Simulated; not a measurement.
# Monolayer H-TaSe2: surface electronic structure, part 5 of 5

How far below the vacuum do the levels of monolayer H-TaSe2 lie, and where along the normal do they sit? The plain 1×1 cell leaves out the charge-density wave that the real sheet forms. Spin–orbit coupling is left out of the bands unless a step names it.

From the literature, measured:
- Band energy, upper non-dispersive band, below Fermi level: 0.3 eV (ARPES; MBE-grown monolayer on bilayer graphene; 10 K; Weak non-dispersive state, seen in the graphene K-point spectrum and overlapping graphene pi bands; charge density wave phase). “Controlling structure and interfacial interaction of monolayer TaSe2 on bilayer graphene”, 2024, pmc:11018566.
- Band energy, first non-dispersive CDW state, below Fermi level: 0.3 eV (ARPES; MBE monolayer on bilayer graphene; Weak non-dispersive feature seen near graphene K point, overlapping graphene pi bands; charge-density-wave phase on a substrate.). “Controlling structure and interfacial interaction of monolayer TaSe2 on bilayer graphene”, 2024, arxiv:2407.19207.

DFT, LDA, plane-wave PAW, default files, scalar-relativistic.

So far, work function, upper face (eV): step 3 (relaxation) 5.60; step 4 (layer-resolved bands, DOS and potential) 5.60.

## Step 5: A slab without images along the normal

Cutting the Coulomb interaction along the normal removes the images by another route.

input.yaml

```yaml
crystal:
  lattice:
    - [3.3612933749, 3.0e-10, 0.0]
    - [-1.6806466877, 2.9109654521, 0.0]
    - [0.0, 0.0, 18.3302199648]
  atoms:
    - { symbol: Se, position: [0.0, 0.0, 0.5907129791] }
    - { symbol: Ta, position: [0.6666666667, 0.3333333333, 0.5000098444], spin: -0.6 }
    - { symbol: Se, position: [0.0, 0.0, 0.4093068655] }
  periodic: [true, true, false]
magnetization:
  spin_polarized: true
kpoints:
  mp_grid: { grid: [12, 12, 1] }
scf:
  occupations: { method: fermi_dirac, width: 0.05 }
  n_extra_bands: 8
hamiltonian:
  xc: lda
  pseudopotentials: { kind: paw }
output:
  forces: true
  write_potential: true
  volumetric_format: []
  dos:
    projected: true
    de: 0.05
    e_range: [-30, 12]
    method: { smearing: { sigma: 0.15, scheme: gaussian } }
```

Launch:

```
> dft run input.yaml --threads 2 --pin off --max-ram 4096MiB --backend cpu --events-out ev --progress --plain --runs-dir out
```

Numbers of over 12 decimals in the logs are rounded to 6 here.

The program printed:

```text
Warning: crystal.periodic: the lattice vector that does not repeat stood 0.000° off the slab's normal, 18.330 Å along it as the deck builds it. The run solves the slab on a vector along the normal, 30.450 Å long, with every atom where it was (on the deck's vector they left 15.01 Å outside them, and the widest stretch free of ions among them is 1.66 Å). A fractional position that the run reports is one of the run's ce [...]
[...]
crystal.periodic: the lattice vector that does not repeat stood 0.000° off the slab's normal, 18.330 Å along it as the deck builds it. The run solves the slab on a vector along the normal, 30.450 Å long, with every atom where it was (on the deck's vector they left 15.01 Å outside them, and the widest stretch free of ions among them is 1.66 Å). A fractional position that the run reports is one of the run's cell, which [...]
[...]
Crystal: 3 atoms, lattice volume = 297.946 Å³
Basis set: ecut = 420 eV, 5885 PW (Γ)
Bands: 31, of which v1, the nominal top of the filled ones, is band 23 counted from 1 (22 counted from 0)
Symmetry: 12 space group operations
[...]
k-points: 19 of 144 (time reversal used)
[...]
Starting moments: Σ|m| = 0.6 μB on 1 of 3 sites
[...]
SCF iter  11: F=-20451.478907 eV  HF=-20451.478907 eV  |F-HF|=1.06e-10  |Δ(HF+E_count)|=   2.73e-9  Δρ=3.82e-8 (↑3.82e-8 ↓3.21e-8)  dr2=1.12e-11  dr2_m=1.66e-12  M=-0.000 μB ∫|m|=0.000 μB  ethr=1.00e-12  ⟨swp⟩=8.7  Hψ=6668  notcnv=0
SCF 1 converged in 11 iterations: F = -20451.478907 eV  dr2 = 1.12e-11
[...]
SCF converged after 11 iterations
Magnetization: -0.0000 μB (22.5000 up, 22.5000 down)
Absolute magnetization: 0.0000 μB (∫|ρ↑−ρ↓|, with the PAW one-centre terms)
[...]
Per-site moments (μB) at R_I (Å): [(-2.1822626311999986e-7, 1.054126), (-2.0421694562120893e-6, 1.054126), (-2.182262632898371e-7, 1.054126)]
Free energy (F): -20451.478907 eV
[...]
Internal energy: -20451.458448 eV  (E = F + TS)
E sigma→0 (E₀):  -20451.468678 eV
Entropy (-TS):   -0.020459 eV (-6.820 meV/atom)
Fermi energy:    -5.601185 eV
[...]
--- Forces (eV/Å), atoms counted from 1 ---
  atom   1  Se     0.00000000     0.00000000     0.10886019
  atom   2  Ta    -0.00000000     0.00000000    -0.00000000
  atom   3  Se    -0.00000000     0.00000000    -0.10886019
  max |Σ_I F_I| component: 3.47e-17 eV/Å
--- Band table (eV; the first three rows and the last of 38) ---
  k-point 0 ↑: bands = [... 19 lower, -7.3162, -6.3055, -6.3055, -5.0306, -2.0991, -2.0991, -1.9833, -1.9833, ... 4 higher]
  k-point 1 ↑: bands = [... 19 lower, -7.3823, -6.4880, -6.3329, -5.0742, -2.3867, -2.2821, -2.0889, -1.8892, ... 4 higher]
  k-point 2 ↑: bands = [... 19 lower, -7.1350, -6.9106, -6.5381, -5.3013, -2.8352, -2.3704, -2.3111, -1.4124, ... 4 higher]
  k-point 18 ↓: bands = [... 19 lower, -8.9037, -8.4104, -7.3753, -4.8877, -3.1897, -1.8442, -1.1233, 0.1907, ... 4 higher]
  the weakly bound empty levels are not read free of the cell's end (no_gap_told)
```

Elapsed: 25 s, on 2 threads of Arm Neoverse V2, shared host; peak memory 0.63 GiB.

This step gave:

| Item | Value |
| --- | --- |
| free energy | -20451.4789 eV |
| Fermi energy | -5.601 eV |

The DOS has structure finer than the step of the table below, so its rows give means over 1 eV, whole bins alone (the curve runs from -16.2 to 5.92 eV). Peaks (eV: height): total -12.4: 4.64, -2.8: 3.78, -1.5: 5.22, 3.2: 5.00; Se 4p -4.6: 1.64, -3.7: 2.24, -2.8: 2.69, -1.5: 3.82; Ta 5d -1.4: 1.19, -0.1: 1.85, 3.3: 3.18, 5.0: 1.49; Se 4s -12.4: 3.90; Ta 6s -13.7: 0.187, -13.3: 0.169, -5.0: 0.214, 5.4: 0.389.

* holds the states left over by the projection beside any projected weight of its own. The DOS by E, zero at the Fermi level; means over each step; values in states/eV/cell:

```
E (eV)    total   Se 4p    Ta 5d    Se 4s    Ta 6s   Ta 6p*
   -15  0.00268  4.7e-5   4.5e-6  0.00167   9.5e-4   1.7e-6
   -14    0.479  0.0158  0.00516    0.318    0.137  0.00223
   -13     1.93  0.0583    0.130     1.60    0.117   0.0192
   -12     1.59  0.0206    0.217     1.33   0.0112  0.00859
   -11        0       0        0        0        0        0
   -10        0       0        0        0        0        0
    -9        0       0        0        0        0        0
    -8        0       0        0        0        0        0
    -7        0       0        0        0        0        0
    -6    0.371   0.234   0.0693   0.0167   0.0455  0.00586
    -5     2.07    1.29    0.522   0.0741    0.154   0.0314
    -4     2.44    1.60    0.577    0.130   0.0926   0.0481
    -3     2.11    1.46    0.564   0.0409   0.0182   0.0367
    -2     2.48    1.65    0.735   0.0387   0.0106   0.0407
    -1     2.60    1.96    0.539   0.0310   0.0103   0.0587
     0     1.75   0.454     1.20   0.0188   0.0250   0.0505
     1    0.172  0.0404    0.124  0.00135  0.00124  0.00508
     2    0.139  0.0441   0.0810  0.00130  0.00403  0.00826
     3     3.28   0.945     2.07   0.0535   0.0526    0.161
     4     2.84   0.741     1.73   0.0867   0.0544    0.225
     5     2.15   0.698    0.824   0.0719    0.185    0.369
```

From the Fermi level. The planar mean, electrostatic potential by z:

z (Å), planar mean, electrostatic potential (eV) and a bar from the least value:
```
        0        5.6 ##############################
        1        5.6 ##############################
        2        5.6 ##############################
        3        5.6 ##############################
        4        5.6 ##############################
        5        5.6 ##############################
        6        5.0 #############################
        7       -2.5 ##################
        8       -5.0 ##############
        9      -14.6 
       10       -5.8 #############
       11       -3.8 ################
       12        4.1 ############################
       13        5.5 ##############################
       14        5.6 ##############################
       15        5.6 ##############################
       16        5.6 ##############################
       17        5.6 ##############################
       18        5.6 ##############################
       19        5.6 ##############################
       20        5.6 ##############################
       21        5.6 ##############################
       22        5.6 ##############################
       23        5.6 ##############################
       24        5.6 ##############################
       25        5.6 ##############################
       26        5.6 ##############################
       27        5.6 ##############################
       28        5.6 ##############################
       29        5.6 ##############################
       30        5.6 ##############################
```

The two runs compared:

```
                      quantity  this run  base run  difference
work function, upper face (eV)    5.6012    5.6011      1.0e-4
work function, lower face (eV)    5.6012    5.6011      1.0e-4
```

The work function move by 0.00 eV at most against the base run, so this change doesn't matter for them.

## Step 6: Another try

In this try the input is made faulty on purpose, to show what that does.

This step: DFT, LDA, plane-wave PAW, default files, scalar-relativistic; changed: kpoints.KSPACING = 400, scf.max_iter = 50.

input.yaml: that of step 5 with these lines changed.

```diff
@@ -9,3 +9,2 @@
     - { symbol: Se, position: [0.0, 0.0, 0.4093068655] }
-  periodic: [true, true, false]
 magnetization:
@@ -14,2 +13,3 @@
   mp_grid: { grid: [12, 12, 1] }
+  KSPACING: 400
 scf:
@@ -17,2 +17,3 @@
   n_extra_bands: 8
+  max_iter: 50
 hamiltonian:
```

The program printed:

```text
Error: YAML parse error: error: line 14 column 3: unknown field `KSPACING`, expected one of mp_grid, list, band_path, initial_grid, further_shifts
  --> <input>:14:3
   |
12 | kpoints:
13 |   mp_grid: { grid: [12, 12, 1] }
14 |   KSPACING: 400
   |   ^ unknown field `KSPACING`, expected one of mp_grid, list, band_path, initial_grid, further_shifts
15 | scf:
16 |   occupations: { method: fermi_dirac, width: 0.05 }
   |
```

Elapsed: 0.02 s, on 2 threads; peak memory 0.02 GiB.

The run ended with an error.

The program's message: “Error: YAML parse error: error: line 14 column 3: unknown field `KSPACING`, expected one of mp_grid, list, band_path, initial_grid, further_shifts”

The change that led to it: kpoints.KSPACING = 400.

## Step 7: Summary of results

```json
{"work function": "5.60 eV"}
```

The Fermi level of monolayer H-TaSe2 lies 5.60 eV below the vacuum. At 1486.7 eV the valence spectrum has its highest listed peaks within 13 eV at 1.4 eV (Se 4p), 2.6 eV (Se 4p), 3.8 eV (Se 4p), 4.7 eV (Se 4p) and 12.5 eV (Se 4s). The shell named is the one with most of the intensity, cross sections included, not always the one with most states there. In the main run, from 1486.7 eV towards hard X-rays the Se 4s share grows by 16 points, as its cross section falls more slowly with photon energy than those of the shells it gains on. With Coulomb interaction cut along the normal, the work function stays within 0.02 eV. No difference from the measured values is worked out, since they weren't matched one to one with these outputs. This material forms a charge-density wave below an ordering temperature, which the 1×1 cell can't hold. Small or evenly spaced maxima in the DOS and spectra can be ripples of the k-mesh. Spin–orbit coupling is left out, which matters for the heavy atoms here.

[Logs are printed without paths, hosts, clocks, repeated set-up lines and the standing remarks that a program may print on its own settings, such as how far it seeks lower states.]

[Hosts, paths, dates, database ids (printed as entryN), source tags and the programs' standing remarks are cut or masked in the printed files.]

[Maps of the electrostatic potential energy from the program leave out the sawtooth potential of an applied field or a dipole correction, so their vacuum need not be flat; work functions include it.]
